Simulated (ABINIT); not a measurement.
# A GW chain in ABINIT: BN (P6_3/mmc), part 3 of 3

Wanted: ground state, empty states, screening and self-energy for BN (P6_3/mmc).

ABINIT 10.8.3; LDA and many-body steps on it, plane waves. Known limits of the many-body steps: not at the basis limit; coarse k mesh.

So far. Step 4 (Empty states on the mesh, 6×6×2 mesh, 214 bands): On this mesh the gap is 4.124 eV. Step 5 (Screening, 6×6×2 mesh, 206 bands, screening to 244.9 eV): Local fields lower ε∞ by 7 %. On a Γ-centred mesh this coarse the value itself is usually too large, while a short band sum pulls it down.

## Step 6: Self-energy, 6×6×2 mesh, 206 bands, screening to 244.9 eV

The self-energy is evaluated for the states that the input lists, and the levels follow from it, in one-shot runs by the linearised quasiparticle equation.

This step: G0W0 on LDA, plane waves, norm-conserving pseudopotentials.

run.abi

```
acell 3*1.0 Angstrom
rprim 
  2.503989999987 0.000000000003 0.000000000000
  -1.251994999996 2.168518950810 0.000000000000
  0.000000000000 0.000000000000 6.661200000000
ntypat 2
znucl 5 7
natom 4
typat 1 1 2 2
xred 
  0.333333333333 0.666666666667 0.250000000000
  0.666666666667 0.333333333333 0.750000000000
  0.333333333333 0.666666666667 0.750000000000
  0.666666666667 0.333333333333 0.250000000000
pp_dirpath "pseudos"
pseudos "B.upf, N.upf"
ecut 36
ngkpt 6 6 2
nshiftk 1
shiftk 0 0 0
kptopt 1
chksymbreak 0
istwfk *1
occopt 1
irdwfk 1
optdriver 4
nband 206
gwcalctyp 0
ecutsigx 36
symsigma 1
nkptgw 14
kptgw 
  0.0000000000 0.0000000000 0.0000000000
  0.1666666667 0.0000000000 0.0000000000
  0.3333333333 0.0000000000 0.0000000000
  0.5000000000 0.0000000000 0.0000000000
  0.1666666667 0.1666666667 0.0000000000
  0.3333333333 0.1666666667 0.0000000000
  0.3333333333 0.3333333333 0.0000000000
  0.0000000000 0.0000000000 0.5000000000
  0.1666666667 0.0000000000 0.5000000000
  0.3333333333 0.0000000000 0.5000000000
  0.5000000000 0.0000000000 0.5000000000
  0.1666666667 0.1666666667 0.5000000000
  0.3333333333 0.1666666667 0.5000000000
  0.3333333333 0.3333333333 0.5000000000
bdgw 
  3 14
  3 14
  3 14
  3 14
  3 14
  3 14
  3 14
  3 14
  3 14
  3 14
  3 14
  3 14
  3 14
  3 14
ecuteps 9
irdscr 1
ppmodel 1
indata_prefix "in"
outdata_prefix "out"
tmpdata_prefix "tmp"
```

On the command line:

```bash
$ OMP_NUM_THREADS=1 mpirun -n 4 abinit run.abi > log
```

Numbers of over 12 decimals in the logs are rounded to 6 here.

The program printed:

```text
.Version 10.8.3 of ABINIT. v10.8.2 released Aug 2026.

 Symmetries : space group P6_3/m m c (#194); Bravais hP (primitive hexag.)
[... echo of the input left out ...]
== DATASET  1 ==================================================================
-   mpi_nproc: 4, omp_nthreads: 1 (-1 if OMP is not activated)

--- !DatasetInfo
iteration_state: {dtset: 1, }
dimensions: {natom: 4, nkpt: 14, mband: 206, nsppol: 1, nspinor: 1, nspden: 1, mpw: 2542, }
cutoff_energies: {ecut:  36.0, pawecutdg:  -1.0, }
electrons: {nelect:   1.60000000E+01, charge:   0.00000000E+00, occopt:   1.00000000E+00, tsmear:   1.00000000E-02, }

 SIGMA: Calculation of the GW corrections

 Based on a program developped by R.W. Godby, V. Olevano, G. Onida, and L. Reining.
 Incorporated in ABINIT by V. Olevano, G.-M. Rignanese, and M. Torrent.
.Using double precision arithmetic ; gwpc =  8

[... cell and pseudopotentials left out ...]
--------------------------------------------------------------------------------

 ==== K-mesh for the wavefunctions ====
 Number of points in the irreducible wedge :    14
[... list of points left out ...]
 Together with 24 symmetry operations and time-reversal symmetry
 yields    72 points in the full Brillouin Zone.

 ==== Q-mesh for screening function ====
 Number of points in the irreducible wedge :    14
[... list of points left out ...]
 Together with 24 symmetry operations and time-reversal symmetry
 yields    72 points in the full Brillouin Zone.

 vcoul_init : cutoff-mode = AUXILIARY_FUNCTION
 q-points for optical limit:   1
     1)      0.000010    0.000020    0.000030
 setmesh: FFT mesh size selected  =    24x   24x   72
          total number of points  =        41472

 Number of electrons calculated from density =   16.0000; Expected =   16.0000
 average of density, n =  0.065550
 r_s =    1.5386
 omega_plasma =   24.6969 [eV]

 === KS Band Gaps ===
  >>>> For spin  1
   Minimum direct gap =   4.5317 [eV], located at k-point      :   0.3333  0.3333  0.5000
   Fundamental gap    =   4.1235 [eV], Top of valence bands at :   0.3333  0.3333  0.5000
                                       Bottom of conduction at :   0.5000  0.0000  0.0000
 SIGMA fundamental parameters:
 PLASMON POLE MODEL  1
 number of plane-waves for SigmaX                 2481
 number of plane-waves for SigmaC and W            311
 number of plane-waves for wavefunctions          2481
 number of bands                                   206
 number of independent spin polarizations            1
 number of spinorial components                      1
 number of k-points in IBZ                          14
 number of q-points in IBZ                          14
 number of symmetry operations                      24
 number of k-points in BZ                           72
 number of q-points in BZ                           72
 number of frequencies for dSigma/dE                 9
 frequency step for dSigma/dE [eV]                0.25
 number of omega for Sigma on real axis              0
 max omega for Sigma on real axis  [eV]           0.00
 zcut for avoiding poles [eV]                     0.10

 EPSILON^-1 parameters (SCR file):
 dimension of the eps^-1 matrix on file            311
 dimension of the eps^-1 matrix used               311
 number of plane-waves for wavefunctions          2481
 number of bands                                   206
 number of q-points in IBZ                          14
 number of frequencies                               2
 number of real frequencies                          1
 number of imag frequencies                          1

 matrix elements of self-energy operator (all in [eV])

 Perturbative Calculation

--- !SelfEnergy_ee
iteration_state: {dtset: 1, }
kpoint     : [   0.000,    0.000,    0.000, ]
spin       : 1
KS_gap     :    6.264
QP_gap     :    8.071
Delta_QP_KS:    1.807
data: !SigmaeeData |
     Band     E0 <VxcDFT>   SigX SigC(E0)      Z dSigC/dE  Sig(E)    E-E0       E
        3  -3.788 -12.520 -18.126   3.846   0.787  -0.270 -13.905  -1.385  -5.173
        4  -1.613 -14.493 -19.481   3.419   0.776  -0.289 -15.710  -1.217  -2.830
        5   1.174 -18.181 -22.759   3.081   0.804  -0.244 -19.384  -1.203  -0.029
        6   1.174 -18.181 -22.759   3.081   0.804  -0.244 -19.384  -1.203  -0.029
        7   1.211 -18.222 -22.786   3.074   0.804  -0.244 -19.419  -1.197   0.013
        8   1.211 -18.222 -22.786   3.074   0.804  -0.244 -19.419  -1.197   0.013
        9   7.474  -9.147  -4.451  -3.976   0.847  -0.181  -8.537   0.610   8.084
       10  12.493 -13.851  -7.119  -5.196   0.796  -0.257 -12.629   1.222  13.715
       11  14.054 -14.282  -7.343  -5.079   0.825  -0.211 -12.747   1.535  15.589
       12  14.054 -14.282  -7.343  -5.079   0.825  -0.211 -12.747   1.535  15.589
[...]
--- !SelfEnergy_ee
iteration_state: {dtset: 1, }
kpoint     : [   0.167,    0.000,    0.000, ]
spin       : 1
KS_gap     :    8.040
QP_gap     :    9.943
Delta_QP_KS:    1.903
data: !SigmaeeData |
     Band     E0 <VxcDFT>   SigX SigC(E0)      Z dSigC/dE  Sig(E)    E-E0       E
[...]
--- !SelfEnergy_ee
iteration_state: {dtset: 1, }
kpoint     : [   0.333,    0.000,    0.000, ]
spin       : 1
KS_gap     :    8.461
QP_gap     :   10.478
Delta_QP_KS:    2.017
data: !SigmaeeData |
     Band     E0 <VxcDFT>   SigX SigC(E0)      Z dSigC/dE  Sig(E)    E-E0       E
[...]
--- !SelfEnergy_ee
iteration_state: {dtset: 1, }
kpoint     : [   0.500,    0.000,    0.000, ]
spin       : 1
KS_gap     :    4.560
QP_gap     :    6.255
Delta_QP_KS:    1.695
data: !SigmaeeData |
     Band     E0 <VxcDFT>   SigX SigC(E0)      Z dSigC/dE  Sig(E)    E-E0       E
[...]
--- !SelfEnergy_ee
iteration_state: {dtset: 1, }
kpoint     : [   0.167,    0.167,    0.000, ]
spin       : 1
KS_gap     :    9.684
QP_gap     :   11.490
Delta_QP_KS:    1.806
data: !SigmaeeData |
     Band     E0 <VxcDFT>   SigX SigC(E0)      Z dSigC/dE  Sig(E)    E-E0       E
[...]
--- !SelfEnergy_ee
iteration_state: {dtset: 1, }
kpoint     : [   0.333,    0.167,    0.000, ]
spin       : 1
KS_gap     :    5.515
QP_gap     :    7.278
Delta_QP_KS:    1.762
data: !SigmaeeData |
     Band     E0 <VxcDFT>   SigX SigC(E0)      Z dSigC/dE  Sig(E)    E-E0       E
[...]
--- !SelfEnergy_ee
iteration_state: {dtset: 1, }
kpoint     : [   0.333,    0.333,    0.000, ]
spin       : 1
KS_gap     :    4.838
QP_gap     :    6.540
Delta_QP_KS:    1.703
data: !SigmaeeData |
     Band     E0 <VxcDFT>   SigX SigC(E0)      Z dSigC/dE  Sig(E)    E-E0       E
[...]
--- !SelfEnergy_ee
iteration_state: {dtset: 1, }
kpoint     : [   0.000,    0.000,    0.500, ]
spin       : 1
KS_gap     :    8.665
QP_gap     :   10.689
Delta_QP_KS:    2.024
data: !SigmaeeData |
     Band     E0 <VxcDFT>   SigX SigC(E0)      Z dSigC/dE  Sig(E)    E-E0       E
[...]
--- !SelfEnergy_ee
iteration_state: {dtset: 1, }
kpoint     : [   0.167,    0.000,    0.500, ]
spin       : 1
KS_gap     :   10.103
QP_gap     :   12.258
Delta_QP_KS:    2.155
data: !SigmaeeData |
     Band     E0 <VxcDFT>   SigX SigC(E0)      Z dSigC/dE  Sig(E)    E-E0       E
[...]
--- !SelfEnergy_ee
iteration_state: {dtset: 1, }
kpoint     : [   0.333,    0.000,    0.500, ]
spin       : 1
KS_gap     :    9.559
QP_gap     :   11.689
Delta_QP_KS:    2.129
data: !SigmaeeData |
     Band     E0 <VxcDFT>   SigX SigC(E0)      Z dSigC/dE  Sig(E)    E-E0       E
[...]
--- !SelfEnergy_ee
iteration_state: {dtset: 1, }
kpoint     : [   0.500,    0.000,    0.500, ]
spin       : 1
KS_gap     :    5.534
QP_gap     :    7.324
Delta_QP_KS:    1.790
data: !SigmaeeData |
     Band     E0 <VxcDFT>   SigX SigC(E0)      Z dSigC/dE  Sig(E)    E-E0       E
[...]
--- !SelfEnergy_ee
iteration_state: {dtset: 1, }
kpoint     : [   0.167,    0.167,    0.500, ]
spin       : 1
KS_gap     :   11.048
QP_gap     :   13.292
Delta_QP_KS:    2.244
data: !SigmaeeData |
     Band     E0 <VxcDFT>   SigX SigC(E0)      Z dSigC/dE  Sig(E)    E-E0       E
[...]
--- !SelfEnergy_ee
iteration_state: {dtset: 1, }
kpoint     : [   0.333,    0.167,    0.500, ]
spin       : 1
KS_gap     :    6.425
QP_gap     :    8.280
Delta_QP_KS:    1.855
data: !SigmaeeData |
     Band     E0 <VxcDFT>   SigX SigC(E0)      Z dSigC/dE  Sig(E)    E-E0       E
[...]
--- !SelfEnergy_ee
iteration_state: {dtset: 1, }
kpoint     : [   0.333,    0.333,    0.500, ]
spin       : 1
KS_gap     :    4.532
QP_gap     :    6.214
Delta_QP_KS:    1.682
data: !SigmaeeData |
     Band     E0 <VxcDFT>   SigX SigC(E0)      Z dSigC/dE  Sig(E)    E-E0       E
[...]
10   7.049 -11.120  -5.635  -4.487   0.826  -0.211 -10.296   0.824   7.874
       11  14.183  -8.635  -3.133  -4.503   0.847  -0.180  -7.789   0.846  15.030
       12  14.183  -8.635  -3.133  -4.503   0.847  -0.180  -7.789   0.846  15.030
       13  16.224 -13.088  -5.880  -5.725   0.793  -0.260 -11.911   1.177  17.400
       14  16.224 -13.088  -5.880  -5.725   0.793  -0.260 -11.911   1.177  17.400

 New Fermi energy :        1.668999E-01 Ha ,    4.541579E+00 eV

 === QP Band Gaps ===
  >>>> For spin  1
   Minimum direct gap =   6.2142 [eV], located at k-point      :   0.3333  0.3333  0.5000
   Fundamental gap    =   5.7643 [eV], Top of valence bands at :   0.3333  0.3333  0.5000
                                       Bottom of conduction at :   0.5000  0.0000  0.0000

== END DATASET(S) ==============================================================
================================================================================

 -outvars: echo values of variables after computation  --------
           etotal      0.0000000000E+00
            nband         206
             nkpt          14
          spgroup         194
 [... the other variables as echoed above ...]

 Calculation completed.
```

Elapsed: 25 min, on 4 MPI ranks of Arm Neoverse V1, shared host; peak memory 1.6 GiB.

This step gave:

| Quantity | Value |
| --- | --- |
| G0W0 gap on the mesh | 5.765 eV |
| starting gap on the mesh | 4.124 eV |
| k of the valence top | 0.3333, 0.3333, 0.5 |
| k of the conduction bottom | 0.5, 0, 0 |
| Z at the valence top | 0.797 |
| Z at the conduction bottom | 0.834 |
| least direct G0W0 gap on the computed points | 6.215 eV |

The gap on the mesh goes from 4.12 eV to 5.77 eV, a correction of +1.64 eV. The start differs from the 4.25 eV found before because the two sample other k points.

Limits: finite bands, cutoff and mesh; coarse k mesh. v1 is the top filled band, c1 the lowest empty one. Levels before and after the correction, in eV, zero at the valence-band top of each column:

```tsv
	conduction bottom	valence top
Kohn-Sham	4.12	0.00
G0W0	5.76	0.00
```

```tsv
	level	energy (eV)
Kohn-Sham	(0.5 0 0) v3	-4.110
Kohn-Sham	(0.5 0 0) v2	-1.466
Kohn-Sham	(0.5 0 0) v1	-0.436
Kohn-Sham	(0.5 0 0) c1	4.124
Kohn-Sham	(0.5 0 0) c2	5.543
Kohn-Sham	(0.5 0 0) c3	9.532
Kohn-Sham	(0.333 0.333 0.5) v3	-7.066
Kohn-Sham	(0.333 0.333 0.5) v2-v1	0.000
Kohn-Sham	(0.333 0.333 0.5) c1-c2	4.532
Kohn-Sham	(0.333 0.333 0.5) c3	11.666
G0W0	(0.5 0 0) v3	-4.609
G0W0	(0.5 0 0) v2	-1.620
G0W0	(0.5 0 0) v1	-0.490
G0W0	(0.5 0 0) c1	5.765
G0W0	(0.5 0 0) c2	7.342
G0W0	(0.5 0 0) c3	11.338
G0W0	(0.333 0.333 0.5) v3	-8.012
G0W0	(0.333 0.333 0.5) v2-v1	0.000
G0W0	(0.333 0.333 0.5) c1-c2	6.215
G0W0	(0.333 0.333 0.5) c3	13.371
```

## Step 7: Where the time went

Times are wall times on 4 MPI ranks of Arm Neoverse V1, shared host, good to a factor of about two.

```tsv
step	time	share	memory (GiB)
ground state	12 s	1 %	0.29
bands along the symmetry lines	14 s	1 %	0.29
empty states on the mesh	66 s	4 %	1.6
screening	2.1 min	7 %	1.3
self-energy	25 min	87 %	1.6
```

## Step 8: Outcome

* LDA gap: 4.10 eV, indirect
* G0W0 gap on the mesh: 5.77 eV
* G0W0 gap over the zone (rigid shift): 5.74 eV
* GW settings: 6×6×2 mesh, 206 bands, screening to 244.9 eV, Godby-Needs plasmon pole
* known limits: not at the basis limit; coarse k mesh

What this shows: G0W0 moves the gap on the mesh from 4.12 eV to 5.77 eV (+1.64 eV), with Z of 0.80 and 0.83 at the edges. The mesh misses the band edges by 0.02 eV in all; a rigid shift gives 5.74 eV for the zone. Local fields lower the RPA ε∞ on this mesh from 4.69 to 4.36; a Γ-centred mesh this coarse tends to raise both, most where the direct gap is narrow, while a short band sum lowers them. The dearest step here is «self-energy». Against experiment, by G0W0@LDA: the direct gap of 6.21 eV lies +0.23 eV from the measured 5.98 eV (exciton, quoted 2008). An exciton line or allowed optical edge lies below the quasiparticle gap by the binding energy; a forbidden edge can push the onset above it. The calculation has static nuclei and no excitons; a measured gap holds zero-point and thermal motion, which mostly lowers it. Bands and cutoff are finite, so the gap is not at the basis limit. The miss can reach some tenths of an eV and take either sign; the mesh is an error of its own. The 6×6×2 mesh is coarse for this cell, which bears on the long-range parts of exchange and screening.

[Paths, hosts, dates, memory and timing lines, banners, echoed tables and standing remarks are left out of the program output.]

[Logs are printed without paths, hosts, clocks, repeated set-up lines and the standing remarks that a program may print on its own settings, such as how far it seeks lower states.]

[Runs of the session that timed out or met a known fault of the program may be left out.]

[Hosts, paths, dates, database ids (printed as entryN), source tags and the programs' standing remarks are cut or masked in the printed files.]

[G0W0 gaps are taken among the corrected bands and points alone; a level outside them can change the order at an edge.]

[Where the unnamed code stands beside ABINIT at settings called matched, ABINIT's density can come from a denser mesh and the files from another edition; pairs whose starting gaps differed by over 0.03 eV were left out, so agreement reads better than it is.]
